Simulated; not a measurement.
# Al2O3 (R-3c): Tl_Al, q = +1

Aim: the structure, spin and electronic states of Tl_Al in Al2O3 (R-3c) with charge +1. The model is a cell of 80 host atoms with 1 Al taken out and 1 Tl put in.

Program: an electronic-structure code. Level of theory: plane-wave PAW DFT, PBEsol; relaxation and single points of a defect supercell at fixed charge in a uniform background. Results are calculated unless marked as measured.

## 1. Set-up

The cell holds 80 atoms: 31 Al, 1 Tl and 48 O. Cell: a = 10.278 Å, b = 10.278 Å, c = 10.278 Å, α = 55.3°, β = 55.3°, γ = 55.3°. It derives from Al2O3 (space group R-3c). Nearest the centre at fractional (0.426, 0.426, 0.426): Tl2 at 0.00 Å, O49 at 1.86 Å, O20 at 1.86 Å, O26 at 1.86 Å, O47 at 1.97 Å, O25 at 1.97 Å, O18 at 1.97 Å, Al1 at 2.66 Å. The cell carries charge +1.

Coordinates:

```xyz
80
Lattice="4.7733 2.7559 8.6752 -4.7733 2.7559 8.6752 0.0000 -5.5117 8.6752" Properties=species:S:1:pos:R:3 pbc="T T T"
Al    0.0000    0.0000    8.4317
Tl    0.0000    0.0000   11.0876
Al    0.0000    0.0000    1.9253
Al    0.0000    0.0000    4.5811
O     0.9268   -1.3779    5.4220
O     1.6567    0.1137    7.5908
O    -1.6567   -0.1137    5.4220
O     0.7299    1.4916    5.4220
O    -0.7299   -1.4916    7.5908
O    -0.9268    1.3779    7.5908
Al    0.0000   -2.7559   12.7694
Al    0.0000   -2.7559   15.4252
Al    0.0000   -2.7559    6.2629
Al    0.0000   -2.7559    8.9188
O     0.9268   -4.1338    9.7597
O     1.6567   -2.6422   11.9285
O    -1.6567   -2.8696    9.7597
O     0.7299   -1.2642    9.7597
O    -0.7299   -4.2475   11.9285
O    -0.9268   -1.3779   11.9285
Al   -2.3867    1.3779   12.7694
Al   -2.3867    1.3779   15.4252
Al   -2.3867    1.3779    6.2629
Al   -2.3867    1.3779    8.9188
O    -1.4598    0.0000    9.7597
O    -0.7299    1.4916   11.9285
O    -4.0434    1.2642    9.7597
O    -1.6567    2.8696    9.7597
O    -3.1166   -0.1137   11.9285
O    -3.3135    2.7559   11.9285
Al   -2.3867   -1.3779   17.1070
Al   -2.3867   -1.3779   19.7628
Al   -2.3867   -1.3779   10.6005
Al   -2.3867   -1.3779   13.2564
O    -1.4598   -2.7559   14.0973
O    -0.7299   -1.2642   16.2661
O    -4.0434   -1.4916   14.0973
O    -1.6567    0.1137   14.0973
O    -3.1166   -2.8696   16.2661
O    -3.3135    0.0000   16.2661
Al    2.3867    1.3779   12.7694
Al    2.3867    1.3779   15.4252
Al    2.3867    1.3779    6.2629
Al    2.3867    1.3779    8.9188
O     3.3135    0.0000    9.7597
O     4.0434    1.4916   11.9285
O     0.7299    1.2642    9.7597
O     3.1166    2.8696    9.7597
O     1.6567   -0.1137   11.9285
O     1.4598    2.7559   11.9285
Al    2.3867   -1.3779   17.1070
Al    2.3867   -1.3779   19.7628
Al    2.3867   -1.3779   10.6005
Al    2.3867   -1.3779   13.2564
O     3.3135   -2.7559   14.0973
O     4.0434   -1.2642   16.2661
O     0.7299   -1.4916   14.0973
O     3.1166    0.1137   14.0973
O     1.6567   -2.8696   16.2661
O     1.4598    0.0000   16.2661
Al    0.0000    2.7559   17.1070
Al    0.0000    2.7559   19.7628
Al    0.0000    2.7559   10.6005
Al    0.0000    2.7559   13.2564
O     0.9268    1.3779   14.0973
O     1.6567    2.8696   16.2661
O    -1.6567    2.6422   14.0973
O     0.7299    4.2475   14.0973
O    -0.7299    1.2642   16.2661
O    -0.9268    4.1338   16.2661
Al    0.0000    0.0000   21.4446
Al    0.0000    0.0000   24.1004
Al    0.0000    0.0000   14.9382
Al    0.0000    0.0000   17.5940
O     0.9268   -1.3779   18.4349
O     1.6567    0.1137   20.6037
O    -1.6567   -0.1137   18.4349
O     0.7299    1.4916   18.4349
O    -0.7299   -1.4916   20.6037
O    -0.9268    1.3779   20.6037
```

Known beforehand: the electronic dielectric constant, (3.29, 3.29, 3.26), and the static one, (9.66, 9.66, 11.75), from a response run on this crystal (DFPT, PBEsol) at that run's own cell.

The cell's shortest repeat is 9.5 Å.

The total moment is held at 3 μB.

## 2. Relaxation, PBEsol

Each atom starts 0.05 Å or so off its site in a random direction: a symmetric start keeps its symmetry, and would miss off-centre moves and Jahn–Teller distortions. Forces are taken at one point at (¼, ¼, ¼). The cell holds 1 electron fewer than the neutral one, with a uniform background that keeps it neutral on the whole. The moment is locked at 3 μB to get this spin state; other moments, where tried, are runs of their own.

Input file qp1_M3.relax/input.yaml:

```yaml
crystal:
  lattice:
    - [2.38665266, 1.37793456, 4.33762254]
    - [-2.38665266, 1.37793456, 4.33762254]
    - [0.0, -2.75586912, 4.33762254]
  atoms:
    - { symbol: Al, position: [0.6479532, 0.6479532, 0.6479532] }
    - { symbol: Al, position: [0.8520468, 0.8520468, 0.8520468] }
    - { symbol: Al, position: [0.1479532, 0.1479532, 0.1479532] }
    - { symbol: Al, position: [0.3520468, 0.3520468, 0.3520468] }
    - { symbol: O, position: [0.44416831, 0.05583169, 0.75] }
    - { symbol: O, position: [0.94416831, 0.25, 0.55583169] }
    - { symbol: O, position: [0.05583169, 0.75, 0.44416831] }
    - { symbol: O, position: [0.75, 0.44416831, 0.05583169] }
    - { symbol: O, position: [0.25, 0.55583169, 0.94416831] }
    - { symbol: O, position: [0.55583169, 0.94416831, 0.25] }
  supercell: [2, 2, 2]
  defects: [{ substitution: { at: 1, symbol: Tl } }]
total_charge: 1
basis:
  ecutwfc: 420
  xc_grid: 2
hamiltonian:
  xc: pbesol
  pseudopotentials: { kind: paw, paw: { folder: soft_1 }, xc_functional: pbe }
kpoints:
  mp_grid: { grid: [1, 1, 1], shift: [0.25, 0.25, 0.25] }
magnetization:
  spin_polarized: true
  initial_magnetization: 3
  spin_locking: { lock_magnetization: hard }
scf:
  occupations: { method: fixed }
  max_iter: 100
output:
  forces: true
  charged_corrections: { epsilon: [3.29, 3.29, 3.26], static_epsilon: [9.66, 9.66, 11.75] }
relax:
  f_tol: 0.02
  max_steps: 80
  random_displacement: { amplitude: 0.05, seed: 5014 }
checkpoint:
  write: "../qp1_M3.relax.run"
  compress: false
  write_wavefunctions: true
  write_every: 100000
```

Run with:

```
dft run input.yaml --threads 4 --pin off --max-ram 7536MiB --backend cpu --events-out ev --progress --plain --runs-dir out
```

Numbers of over 12 decimals in the logs are rounded to 6 here.

The log of the run:

```text
[... repeated set-up lines and file paths are left out, and long positions are rounded to six places ...]
Engine: dft, aarch64-unknown-linux-gnu
Pseudopotentials: kind: paw
Pseudopotential: Al, paw, valence charge 3, recommended cutoff 420 eV (normal), soft_1/Al.paw
Pseudopotential: Tl, paw, valence charge 13, recommended cutoff 420 eV (normal), soft_1/Tl.paw
Pseudopotential: O, paw, valence charge 6, recommended cutoff 420 eV (normal), soft_1/O.paw
Functional definition: PBEsol
  exchange = pbesol_x
  correlation = pbesol_c
Crystal: 80 atoms, lattice volume = 684.717 Å³
Basis set: ecut = 420 eV, 13355 PW (Γ), exchange–correlation on 144×144×144 points (8 copies of the dense FFT grid, shifted against one another)
Bands: 278, of which v1, the nominal top of the filled ones, is band 197 counted from 1 (196 counted from 0)
Symmetry: 1 space group operations
k-points: 1
Non-local potential: Al, projectors of the file, l = 0: 2, l = 1: 2, l = 2: 1
Non-local potential: Tl, projectors of the file, l = 0: 2, l = 1: 2, l = 2: 2, l = 3: 1
Non-local potential: O, projectors of the file, l = 0: 2, l = 1: 2, l = 2: 1
PAW form: soft (Blöchl's): semilocal exchange-correlation on the pseudo side does not see the compensation charge
PAW frozen core: Al, regenerated for the run's functional, and the local potential with it (the file was generated under x = pbe(κ = 0.804, μ = 0.219515), c = pbe(β = 0.066725))
PAW frozen core: Tl, regenerated for the run's functional, and the local potential with it (the file was generated under x = pbe(κ = 0.804, μ = 0.219515), c = pbe(β = 0.066725))
PAW frozen core: O, regenerated for the run's functional, and the local potential with it (the file was generated under x = pbe(κ = 0.804, μ = 0.219515), c = pbe(β = 0.066725))
PAW one-centre angular grid: Al, 110 points (default); XC on 64 Gauss nodes
PAW one-centre angular grid: Tl, 590 points (default); XC on 64 Gauss nodes
PAW one-centre angular grid: O, 110 points (default); XC on 64 Gauss nodes
Initial density: superposition of atomic densities (chi_scale 0.1, normalization cell, long waves kept (reshape's long-wave potential 0.47 eV rms))
Starting moments: Σ|m| = 3 μB on 80 of 80 sites
Initial wavefunctions: pseudopotential atomic-orbital guess
Functional: x = pbesol(κ = 0.804, μ = 0.123457), c = pbesol(β = 0.046)
SCF iter   1: F=—  HF=-54621.327927 eV  |F-HF|=—  |Δ(HF+E_count)|=         —  Δρ=6.19e-2 (↑6.19e-2 ↓6.01e-2)  dr2=1.09e2  dr2_m=2.90e-1  M=3.000 μB ∫|m|=3.011 μB  β_m=0.30  ethr=3.10e-3  ⟨swp⟩=5.0  Hψ=1812  notcnv=0  defer=156
preconditioner: auto → Resta (q_TF=auto, 2.487 Å⁻¹)  ε∞=3.4  [insulator: Δε(μ)=0.068 eV  Ē_g=18.336 eV  n_scr=174 (ndim 8)  ℏωp=28.1 eV  f_vac=0.000  ε∞_Penn≈3.4]
spin=Collinear: Resta preconditioning applied to the charge; magnetization (m = ρ↑ − ρ↓) channel mixes plain (no charge-response kernel on spin).
SCF iter   2: F=—  HF=-54599.106183 eV  |F-HF|=—  |Δ(HF+E_count)|=    2.22e1  Δρ=3.28e-2 (↑3.00e-2 ↓3.28e-2)  dr2=2.47e1  dr2_m=5.18e-1  M=3.000 μB ∫|m|=3.006 μB  β_m=0.41  ethr=3.10e-3  ⟨swp⟩=3.0  Hψ=976  notcnv=0  defer=159
SCF iter   3: F=—  HF=-54593.379144 eV  |F-HF|=—  |Δ(HF+E_count)|=    5.73e0  Δρ=2.55e-2 (↑1.59e-2 ↓2.55e-2)  dr2=1.42e1  dr2_m=3.43e-1  M=3.000 μB ∫|m|=3.023 μB  β_m=0.37  ethr=3.10e-3  ⟨swp⟩=2.5  Hψ=789  notcnv=0  defer=159
SCF iter   4: F=—  HF=-54592.469952 eV  |F-HF|=—  |Δ(HF+E_count)|=   9.09e-1  Δρ=1.41e-2 (↑9.96e-3 ↓1.41e-2)  dr2=2.20e0  dr2_m=1.87e-1  M=3.000 μB ∫|m|=3.016 μB  β_m=0.52  ethr=3.10e-3  ⟨swp⟩=2.0  Hψ=582  notcnv=0  defer=158
SCF iter   5: F=—  HF=-54592.200131 eV  |F-HF|=—  |Δ(HF+E_count)|=   2.70e-1  Δρ=6.72e-3 (↑3.37e-3 ↓6.72e-3)  dr2=5.66e-1  dr2_m=4.58e-2  M=3.000 μB ∫|m|=3.022 μB  β_m=0.48  ethr=5.59e-4  ⟨swp⟩=2.5  Hψ=703  notcnv=0  defer=159
SCF iter   6: F=—  HF=-54592.129412 eV  |F-HF|=—  |Δ(HF+E_count)|=   7.07e-2  Δρ=3.36e-3 (↑7.57e-4 ↓3.36e-3)  dr2=1.36e-1  dr2_m=1.85e-2  M=3.000 μB ∫|m|=3.025 μB  β_m=0.57  ethr=1.44e-4  ⟨swp⟩=2.0  Hψ=578  notcnv=0  defer=159
SCF iter   7: F=—  HF=-54592.117122 eV  |F-HF|=—  |Δ(HF+E_count)|=   1.23e-2  Δρ=1.98e-3 (↑5.36e-4 ↓1.98e-3)  dr2=5.02e-2  dr2_m=7.72e-3  M=3.000 μB ∫|m|=3.025 μB  β_m=0.79  ethr=3.46e-5  ⟨swp⟩=2.5  Hψ=605  notcnv=0  defer=159
SCF iter   8: F=—  HF=-54592.111670 eV  |F-HF|=—  |Δ(HF+E_count)|=   5.45e-3  Δρ=8.20e-4 (↑3.47e-4 ↓8.20e-4)  dr2=9.56e-3  dr2_m=8.49e-4  M=3.000 μB ∫|m|=3.026 μB  β_m=0.70  ethr=1.28e-5  ⟨swp⟩=3.0  Hψ=799  notcnv=0  defer=159
SCF iter   9: F=—  HF=-54592.110366 eV  |F-HF|=—  |Δ(HF+E_count)|=   1.30e-3  Δρ=1.75e-4 (↑1.11e-4 ↓1.75e-4)  dr2=3.80e-4  dr2_m=3.92e-5  M=3.000 μB ∫|m|=3.027 μB  β_m=0.75  ethr=2.43e-6  ⟨swp⟩=2.5  Hψ=951  notcnv=0  defer=159
SCF iter  10: F=—  HF=-54592.110355 eV  |F-HF|=—  |Δ(HF+E_count)|=   1.12e-5  Δρ=1.06e-4 (↑4.97e-5 ↓1.06e-4)  dr2=1.58e-4  dr2_m=1.66e-5  M=3.000 μB ∫|m|=3.027 μB  β_m=0.72  ethr=9.67e-8  ⟨swp⟩=2.5  Hψ=798  notcnv=0  defer=159
SCF iter  11: F=—  HF=-54592.110328 eV  |F-HF|=—  |Δ(HF+E_count)|=   2.74e-5  Δρ=3.79e-5 (↑2.82e-5 ↓3.79e-5)  dr2=2.32e-5  dr2_m=8.16e-7  M=3.000 μB ∫|m|=3.027 μB  β_m=0.61  ethr=4.02e-8  ⟨swp⟩=2.0  Hψ=798  notcnv=0  defer=159
SCF iter  12: F=-54592.110323 eV  HF=-54592.110324 eV  |F-HF|=7.45e-7  |Δ(HF+E_count)|=   3.90e-6  Δρ=8.54e-6 (↑6.39e-6 ↓8.54e-6)  dr2=1.52e-6  dr2_m=7.77e-8  M=3.000 μB ∫|m|=3.027 μB  ethr=2.54e-9  ⟨swp⟩=4.0  Hψ=1363  notcnv=0
SCF 1 converged in 12 iterations: F = -54592.110323 eV  dr2 = 1.52e-6
  greatest PAW one-centre occupation: 0.987 electrons in one spin orbital (limit 2), on the Tl atom at site 1 (counted from 0), in its partial waves of l = 2
relax step   1: F+E_penalty+E_count = -54592.11032286 eV  Δ(F+E_penalty+E_count) = +0.000e0 eV  max|allowed force component| = 5.666e0 eV/Å  Δτ_max = 0.0000 Å  (12 SCF iters, dr2 threshold 1.00e-5 eV, accepted)
[... the SCF cycles and remarks between the steps are left out from here to the last step ...]
relax step   2: F+E_penalty+E_count = -54597.70776000 eV  Δ(F+E_penalty+E_count) = -5.597e0 eV  max|allowed force component| = 2.940e0 eV/Å  Δτ_max = 0.1699 Å  (8 SCF iters, dr2 threshold 1.00e-4 eV, accepted)
relax step   3: F+E_penalty+E_count = -54599.92841477 eV  Δ(F+E_penalty+E_count) = -2.221e0 eV  max|allowed force component| = 2.416e0 eV/Å  Δτ_max = 0.2000 Å  (8 SCF iters, dr2 threshold 1.00e-4 eV, accepted)
relax step   4: F+E_penalty+E_count = -54600.22843650 eV  Δ(F+E_penalty+E_count) = -3.000e-1 eV  max|allowed force component| = 3.787e-1 eV/Å  Δτ_max = 0.2000 Å  (8 SCF iters, dr2 threshold 1.00e-4 eV, accepted)
relax step   5: F+E_penalty+E_count = -54600.29518215 eV  Δ(F+E_penalty+E_count) = -6.675e-2 eV  max|allowed force component| = 2.311e-1 eV/Å  Δτ_max = 0.0430 Å  (8 SCF iters, dr2 threshold 8.96e-6 eV, accepted)
relax step   6: F+E_penalty+E_count = -54600.30299344 eV  Δ(F+E_penalty+E_count) = -7.811e-3 eV  max|allowed force component| = 2.987e-2 eV/Å  Δτ_max = 0.0173 Å  (7 SCF iters, dr2 threshold 3.34e-6 eV, accepted)
SCF iter   1: F=—  HF=-54600.303112 eV  |F-HF|=—  |Δ(HF+E_count)|=         —  Δρ=4.65e-4 (↑1.17e-4 ↓4.65e-4)  dr2=1.98e-3  dr2_m=3.51e-4  M=3.000 μB ∫|m|=3.149 μB  β_m=0.30  ethr=2.67e-6  ⟨swp⟩=4.0  Hψ=1066  notcnv=0  defer=159
SCF iter   2: F=—  HF=-54600.302956 eV  |F-HF|=—  |Δ(HF+E_count)|=   1.56e-4  Δρ=1.22e-4 (↑1.22e-4 ↓1.19e-4)  dr2=3.44e-4  dr2_m=1.71e-5  M=3.000 μB ∫|m|=3.149 μB  β_m=0.28  ethr=5.04e-7  ⟨swp⟩=1.5  Hψ=577  notcnv=0  defer=157
SCF iter   3: F=—  HF=-54600.302931 eV  |F-HF|=—  |Δ(HF+E_count)|=   2.45e-5  Δρ=1.07e-4 (↑7.69e-5 ↓1.07e-4)  dr2=8.64e-5  dr2_m=3.20e-5  M=3.000 μB ∫|m|=3.149 μB  β_m=0.49  ethr=8.74e-8  ⟨swp⟩=2.0  Hψ=695  notcnv=0  defer=154
SCF iter   4: F=—  HF=-54600.303398 eV  |F-HF|=—  |Δ(HF+E_count)|=   4.67e-4  Δρ=5.32e-5 (↑2.98e-5 ↓5.32e-5)  dr2=2.62e-5  dr2_m=6.07e-6  M=3.000 μB ∫|m|=3.149 μB  β_m=0.45  ethr=2.20e-8  ⟨swp⟩=2.0  Hψ=698  notcnv=0  defer=154
SCF iter   5: F=—  HF=-54600.303395 eV  |F-HF|=—  |Δ(HF+E_count)|=   2.76e-6  Δρ=1.39e-5 (↑8.12e-6 ↓1.39e-5)  dr2=1.97e-6  dr2_m=4.45e-7  M=3.000 μB ∫|m|=3.149 μB  β_m=0.51  ethr=6.66e-9  ⟨swp⟩=2.0  Hψ=717  notcnv=0  defer=154
SCF iter   6: F=—  HF=-54600.303395 eV  |F-HF|=—  |Δ(HF+E_count)|=   1.40e-8  Δρ=7.17e-6 (↑3.32e-6 ↓7.17e-6)  dr2=6.47e-7  dr2_m=5.48e-8  M=3.000 μB ∫|m|=3.149 μB  β_m=0.45  ethr=5.02e-10  ⟨swp⟩=2.5  Hψ=770  notcnv=0  defer=154
iter 7 did not close the SCF: its close was put off for a magnetic moment that had not settled (scf_convergence_deferred on its scf_iter line)
SCF iter   7: F=-54600.303395 eV  HF=-54600.303395 eV  |F-HF|=1.88e-8  |Δ(HF+E_count)|=   5.86e-8  Δρ=2.13e-6 (↑1.42e-6 ↓2.13e-6)  dr2=5.69e-8  dr2_m=5.78e-9  M=3.000 μB ∫|m|=3.149 μB  β_m=0.54  ethr=2.54e-11  ⟨swp⟩=2.0  Hψ=1611  notcnv=0
SCF iter   8: F=-54600.303395 eV  HF=-54600.303395 eV  |F-HF|=2.23e-9  |Δ(HF+E_count)|=   4.03e-9  Δρ=8.04e-7 (↑6.02e-7 ↓8.04e-7)  dr2=8.84e-9  dr2_m=9.12e-10  M=3.000 μB ∫|m|=3.149 μB  ethr=1.45e-11  ⟨swp⟩=1.0  Hψ=1359  notcnv=0
SCF 7 converged in 8 iterations: F = -54600.303395 eV  dr2 = 8.84e-9
relax step   7: F+E_penalty+E_count = -54600.30339531 eV  Δ(F+E_penalty+E_count) = -4.019e-4 eV  max|allowed force component| = 1.293e-2 eV/Å  Δτ_max = 0.0030 Å  (8 SCF iters, accepted)
NSCF: frozen V_eff on 1 k-points
the band table was solved once a step of the walk had ended and its energy, with any forces and stress, was formed, with the checks that follow a solve (2860 applications of the Hamiltonian). They found nothing against the state; [...]
SCF converged after 8 iterations
Stability checked in part: among states of this total moment the steps that led to this state did not find it unstable. No probe was made; neither looks for a lower state of another moment (fixed_total_moment; see scf.lower_state_search)
Magnetization: 3.0000 μB (198.0000 up, 195.0000 down)
Absolute magnetization: 3.1486 μB (∫|ρ↑−ρ↓|, with the PAW one-centre terms)
Spin contamination: 0.0045 ħ² per cell (⟨S²⟩ above its minimum at these occupations)
Per-site moments (μB) at R_I (Å): [(-0.00116788, 0.769971), (0.229128, 0.893387), (0.000188195, 0.766686), [... 77 left out ...]
Free energy (F): -54600.303395 eV
Harris-Foulkes:  -54600.303395 eV  (|F-HF|=2.23e-9)
Internal energy: -54600.303395 eV  (E = F + TS)
E sigma→0 (E₀):  -54600.303395 eV
Fermi energy:    9.738833 (↑ 11.240351, ↓ 7.808080) eV
--- Per-component energies (eV) ---
  E_band       = 547.241315
  E_kinetic    = 9335.928477
  E_local      = -16339.917229  (includes V_loc(G=0)·N_el)
  E_nonlocal   = 3140.659542
  E_hartree    = 6187.263897
  E_xc         = -4819.570191
  E_vxc        = -5498.802114  (∫ρ·V_xc dr)
  E_paw        = -31762.281063  (= ΣΔE_a)
  E_vpaw       = -2465.193104  (= ΣTr[D̂ρ^β])
  E_aug_tail   = 0.037848  (compensation charges beyond the density's cutoff)
  E_ewald      = -20344.750139
  E_core_change = 2.325463  (= ΣΔE_core)
  E_smearing   = -0.000000  (= −TS)
  E_closure    = -0.000000  (closes the sum)
  E_deformation_potential = 18.863444  (in the stress; not in F)
  Σ components = -54600.303395   (vs F -54600.303395, Δ=0.00e0)
--- Forces (eV/Å), atoms counted from 1 ---
  atom   1  Al    -0.00143687     0.00098978     0.01078288
  atom   2  Tl    -0.00112096     0.00072678    -0.00900266
  [... 15 atoms left out ...]
  atom  18  O     -0.00074023    -0.00067226     0.00310143
  [... 1 atom left out ...]
  atom  20  O     -0.00020529    -0.00398468     0.00094261
  [... 4 atoms left out ...]
  atom  25  O      0.00040198     0.00023268     0.00283815
  atom  26  O     -0.00178567     0.00301674     0.00377577
  [... 20 atoms left out ...]
  atom  47  O      0.00100044    -0.00063457     0.00291783
  [... 1 atom left out ...]
  atom  49  O      0.00467376     0.00021546     0.00297358
  [... 3 atoms left out ...]
  atom  53  Al    -0.01293057    -0.00036650    -0.00548023
  [... 9 atoms left out ...]
  atom  63  Al     0.00578841    -0.01174927    -0.00712158
  [... 17 atoms left out ...]
  max |Σ_I F_I| component: 6.11e-5 eV/Å
--- Charged-cell corrections in eV (Makov–Payne, q = +1.000 e, ε = [9.660, 9.660, 11.750]) ---
  F (periodic)     = -54600.303395  (uncorrected; the corrections below are reported, never added to it)
  E_corr1          = +0.228800  (monopole, q²α_M/2ε̄L, of the cell on which ε is isotropic)
  F Makov-Payne    = -54600.074596  (F + E_corr1; no measured alignment; for a localised charge, not one spread in a band: unchecked)
  no potential alignment in this run, which stands beside a crystal: run the host's input off dft write-host-input, and read the two finished runs by dft place-levels (neither reads a slab, a wire or a sheet, whose cell leaves a vacuum)
--- Band table (eV) ---
  k-point 0 ↑: bands = ["-11.4136", "-10.8695", "-10.7225", "-10.6981", [... 270 left out ...] "20.9445", "20.9503", "20.9797", "21.1006"]
  k-point 0 ↓: bands = ["-11.3120", "-10.7860", "-10.4653", "-10.4166", [... 270 left out ...] "20.9654", "20.9700", "21.0159", "21.1156"]
--- Relaxed structure (7 steps of the walk, 7 accepted, 0 SCFs on fresh bases) ---
  F+E_penalty+E_count = -54600.30339531 eV   max|allowed force component| = 1.293e-2 eV/Å
  atoms:
    - { symbol: Al, position: [0.324178, 0.324488, 0.324256] }
    - { symbol: Tl, position: [0.437334, 0.437667, 0.437444] }
    [... 15 atoms left out ...]
    - { symbol: O, position: [0.377817, 0.202540, 0.529112] }
    [... 1 atom left out ...]
    - { symbol: O, position: [0.232764, 0.476342, 0.669472] }
    [... 4 atoms left out ...]
    - { symbol: O, position: [0.202213, 0.529361, 0.377902] }
    - { symbol: O, position: [0.475993, 0.669700, 0.232861] }
    [... 20 atoms left out ...]
    - { symbol: O, position: [0.529029, 0.378140, 0.202306] }
    [... 1 atom left out ...]
    - { symbol: O, position: [0.669363, 0.233111, 0.476081] }
    [... 3 atoms left out ...]
    - { symbol: Al, position: [0.576529, 0.064018, 0.575901] }
    [... 9 atoms left out ...]
    - { symbol: Al, position: [0.575818, 0.576859, 0.063782] }
    [... 17 atoms left out ...]
```

Elapsed: 2.5 min, on 4 threads of Arm Neoverse V1, shared host; peak memory 2.3 GiB; 10 min of CPU time.

The steps of the relaxation:

| step | energy less that of the first step (eV) | largest force component (eV/Å) |
| --- | --- | --- |
| 1 | 0.0000 | 5.6655 |
| 2 | -5.5974 | 2.9397 |
| 3 | -7.8181 | 2.4164 |
| 4 | -8.1181 | 0.3787 |
| 5 | -8.1849 | 0.2311 |
| 6 | -8.1927 | 0.0299 |
| 7 | -8.1931 | 0.0129 |

The atoms that moved most (Å, from the sites as typed, ahead of the random displacement, the mean shift of all atoms taken out):

| atom | dx | dy | dz | length |
| --- | --- | --- | --- | --- |
| O20 | -0.234 | -0.358 | 0.036 | 0.430 |
| O26 | -0.193 | 0.382 | 0.036 | 0.429 |
| O49 | 0.427 | -0.024 | 0.036 | 0.429 |
| Tl2 | 0.000 | 0.000 | 0.303 | 0.303 |
| O18 | 0.108 | -0.053 | -0.130 | 0.177 |
| O47 | -0.008 | 0.120 | -0.130 | 0.177 |
| O25 | -0.100 | -0.067 | -0.130 | 0.177 |
| O76 | -0.075 | -0.049 | -0.033 | 0.095 |

The largest force component ends at 0.0129 eV/Å, within the tolerance of 0.02 eV/Å. The energy fell by 8.19 eV, counted from the randomly displaced start.

Neighbours of Tl2 at the end:

| atom | distance (Å) |
| --- | --- |
| O49 | 2.166 |
| O20 | 2.166 |
| O26 | 2.166 |
| O18 | 2.353 |
| O25 | 2.353 |
| O47 | 2.353 |
| Al33 | 2.945 |
| Al53 | 2.945 |
| Al63 | 2.945 |
| Al1 | 2.945 |

[end of part 1 of 2]

[Logs are printed without paths, hosts, clocks, repeated set-up lines and the standing remarks that a program may print on its own settings, such as how far it seeks lower states.]

[Hosts, paths, dates, database ids (printed as entryN), source tags and the programs' standing remarks are cut or masked in the printed files.]

[A defect's name tells the site on which it was built; relaxed atoms can leave that site.]

[For some hosts the program warned that the k-mesh of the response run may be too coarse for force constants and the static dielectric constant; such warnings are not shown here.]
